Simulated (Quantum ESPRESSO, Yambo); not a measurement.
An input for Yambo 5.3.0 (CdSe (F-43m)):

```
HF_and_locXC
gw0
dyson
ppa
em1d
rim_cut
RandQpts= 1000000
RandGvec= 59 RL
EXXRLvcs= 104 Ry
VXCRLvcs= 416 Ry
Chimod= "HARTREE"
% BndsRnXp
 1 | 157 |
%
NGsBlkXp= 13 Ry
% LongDrXp
 1 | 1 | 1 |
%
% GbndRnge
 1 | 157 |
%
DysSolver= "n"
ExtendOut
PPAPntXp= 27.21138 eV
% QPkrange
 1 | 1 | 21 | 24 |
%
QpgFull
```

```sh
OMP_NUM_THREADS=1 mpirun -n 4 yambo -F gw2.in -J gw2,gw1_W -C gw2 > gw2.log
```

The stored states that it reads are on a 4×4×4 mesh. The structure is cubic, space group F-43m (No. 216). The conventional cell has a = 6.050 Å, b = 6.050 Å, c = 6.050 Å, α = 90.00°, β = 90.00°, γ = 90.00°. Cd has 4 Se at 2.62 Å nearest. Nearest to Se lie 4 Cd at 2.62 Å. Farther neighbours and most contacts between anions are not listed.

**Question.** How long will it take on 4 MPI ranks of Intel Xeon Platinum 8488C (Sapphire Rapids), shared host, and how much memory?

It took 91 s; on shared hardware allow 46 s to 3 min. Peak host memory was 2.3 GiB.

The screening grows as filled bands × empty bands × pairs of k points, times the square of the screening basis for the matrix.

[Paths, hosts, dates, memory and timing lines, banners, echoed tables and standing remarks are left out of the program output.]

[Logs are printed without paths, hosts, clocks, repeated set-up lines and the standing remarks that a program may print on its own settings, such as how far it seeks lower states.]

[Runs of the session that timed out or met a known fault of the program may be left out.]

[Hosts, paths, dates, database ids (printed as entryN), source tags and the programs' standing remarks are cut or masked in the printed files.]

[This study's Quantum ESPRESSO runs used version 7.5.]
